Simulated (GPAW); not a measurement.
# Cu K edge of the forms of CuI

Can the Cu K edge tell the forms of CuI apart?

Each spectrum comes from a core-hole supercell calculation (GPAW, LDA, full core hole (charged cell), supercells with 6.1 to 8.2 Å between holes, Gaussian full width 1.55 eV up to 4 eV, rising linearly to 3.5 eV at 25 eV). Logs are left out.

The database entry behind the starting cell differs from later determinations by our own check (about 0.15 % long (mineral sample)), so it need not match the best structure at ambient conditions.

## Step 1: The absorbers

| crystal | absorber's surroundings | own zero (eV) | rising edge (eV) | first and strongest maxima up to 30 eV above its own zero, eV (height) |
| --- | --- | --- | --- | --- |
| CuI (Marshite, F-43m) | 4 I at 2.63 Å (tetrahedral, site symmetry -43m) | 8961.8 | 8963.8 | 4.4 eV (2.08), 7.4 eV (1.10), 11.2 eV (1.23) and 15.8 eV (0.95) |
| CuI (Cmcm) | 2 Cu at 2.46 Å, 2 I at 2.58 Å and 1 I at 2.59 Å (5-fold, site symmetry m2m) | 8962.2 | 8963.4 | 3.8 eV (1.33), 7.2 eV (1.13), 10.4 eV (1.16) and 22.6 eV (1.08) |
| CuI (P4/nmm) | 4 I at 2.65 Å (distorted tetrahedral, site symmetry -4m2) | 8962.2 | 8964.0 | 4.4 eV (1.77), 10.0 eV (1.45), 15.4 eV (1.32) and 21.8 eV (0.99) |

Volume per atom: 27.86 Å³ (F-43m), 29.83 Å³ (Cmcm) and 27.40 Å³ (P4/nmm).

The rising edge is the photon energy at which the scaled intensity last rises through 0.6 before the main maximum (total-energy differences plus the lowest empty eigenvalue of the charged cell, less 29.8 eV, the free-atom term for the hole's spin); it carries a common error. In the free atom LDA prices this hole about 18 eV below PBE, which is itself good to a few eV.

## Step 2: The spectra

Energy from 8961.8 eV, the lowest zero; each curve has a mean of 1 over its first 20 eV:

```csv
E (eV),CuI F-43m,CuI Cmcm,CuI P4/nmm
-2.00,0.00,0.00,0.00
-1.25,0.00,0.00,0.00
-0.50,0.00,0.00,0.00
0.25,0.03,0.03,0.03
1.00,0.14,0.25,0.13
1.75,0.46,0.83,0.42
2.50,0.91,1.24,0.88
3.25,1.33,1.25,1.28
4.00,1.92,1.32,1.56
4.75,1.98,1.22,1.76
5.50,1.29,0.95,1.57
6.25,0.92,0.92,1.12
7.00,1.04,1.06,0.80
7.75,1.08,1.12,0.74
8.50,0.98,1.04,0.97
9.25,0.98,1.01,1.25
10.00,1.09,1.10,1.42
10.75,1.21,1.16,1.44
11.50,1.22,1.11,1.29
12.25,1.16,1.00,0.96
13.00,1.07,0.95,0.64
13.75,0.95,0.96,0.60
14.50,0.89,0.98,0.87
15.25,0.93,0.99,1.20
16.00,0.95,1.01,1.32
16.75,0.87,1.02,1.17
17.50,0.79,1.02,0.91
18.25,0.77,0.98,0.68
19.00,0.82,0.92,0.58
19.75,0.88,0.85,0.62
20.50,0.90,0.83,0.77
21.25,0.91,0.89,0.92
22.00,0.92,0.99,0.98
22.75,0.93,1.07,0.96
23.50,0.94,1.06,0.88
24.25,0.93,0.97,0.82
25.00,0.90,0.85,0.79
25.75,0.88,0.77,0.79
26.50,0.87,0.74,0.81
27.25,0.88,0.77,0.85
28.00,0.91,0.85,0.91
28.75,0.97,0.94,0.95
29.50,1.02,1.00,0.94
30.25,1.03,1.01,0.90
31.00,0.99,0.98,0.89
31.75,0.94,0.91,0.91
```

## Step 3: Reading

After the best relative shift (up to 4 eV allowed) the most alike pair, CuI (Cmcm) and CuI (Marshite, F-43m), differs by 18 % r.m.s., the least alike, CuI (P4/nmm) and CuI (Cmcm), by 22 %. Between 0 and 30 eV on the axis shown, these two part most near 5.2 eV, where CuI (P4/nmm) is higher by 0.7. The rising edges span 0.7 eV, lowest for CuI (Cmcm). The computed edges of the forms differ. How much of a difference is left by the finite cells wasn't tested for these crystals. A K edge sees empty p states on the absorber.

The script folds with a Gaussian, whereas the core hole's own line is a Lorentzian, so the onset is too steep and the first peak too high. Lifetime broadening is put in by hand, and intensities beyond about 20 eV depend on it. Meshes are coarse enough for small ripples in CuI (Cmcm) and CuI (P4/nmm). Some cells keep the holes under 6.5 Å apart, so shapes are probably not fully converged. The structures are entries of the Crystallography Open Database and the Materials Project (computed), used as given.

Wall times in the study that this comes from, which may hold more runs than are used here (GPAW, LDA, CuI), on shared hosts:

| run | atoms | k-mesh | cutoff | spectrum's k-mesh | empty bands | core hole | hardware | wall time |
| --- | --- | --- | --- | --- | --- | --- | --- | --- |
| SCF | 4 | 6×6×4 | 430 eV | – | – | – | 4 MPI ranks of Arm Neoverse V2 | 11 s |
| SCF | 16 | 2×2×2 | 430 eV | – | – | – | 4 MPI ranks of Arm Neoverse V2 | 45 s |
| core-level spectrum | 16 | 2×2×2 | 430 eV | 2×2×2 | 263 | FCH | 4 MPI ranks of Arm Neoverse V2 | 2.9 min |
| SCF | 8 | 3×3×3 | 430 eV | – | – | – | 4 MPI ranks of Arm Neoverse V2 | 16 s |
| SCF | 4 | 5×5×6 | 430 eV | – | – | – | 4 MPI ranks of Intel Xeon Platinum 8375C at 2.90GHz (Ice Lake) | 14 s |
| SCF | 8 | 3×3×3 | 430 eV | – | – | – | 4 MPI ranks of Intel Xeon Platinum 8375C at 2.90GHz (Ice Lake) | 18 s |
| core-level spectrum | 8 | 3×3×3 | 430 eV | 3×3×3 | 145 | FCH | 4 MPI ranks of Intel Xeon Platinum 8375C at 2.90GHz (Ice Lake) | 53 s |
| SCF | 2 | 7×7×7 | 500 eV | – | – | – | 4 MPI ranks of Arm Neoverse V1 | 9.1 s |
| SCF | 8 | 3×3×3 | 500 eV | – | – | – | 4 MPI ranks of Arm Neoverse V1 | 19 s |
| core-level spectrum | 8 | 3×3×3 | 500 eV | 4×4×4 | 135 | FCH | 4 MPI ranks of Arm Neoverse V1 | 1.7 min |

[Logs are printed without paths, hosts, clocks, repeated set-up lines and the standing remarks that a program may print on its own settings, such as how far it seeks lower states.]

[Hosts, paths, dates, database ids (printed as entryN), source tags and the programs' standing remarks are cut or masked in the printed files.]
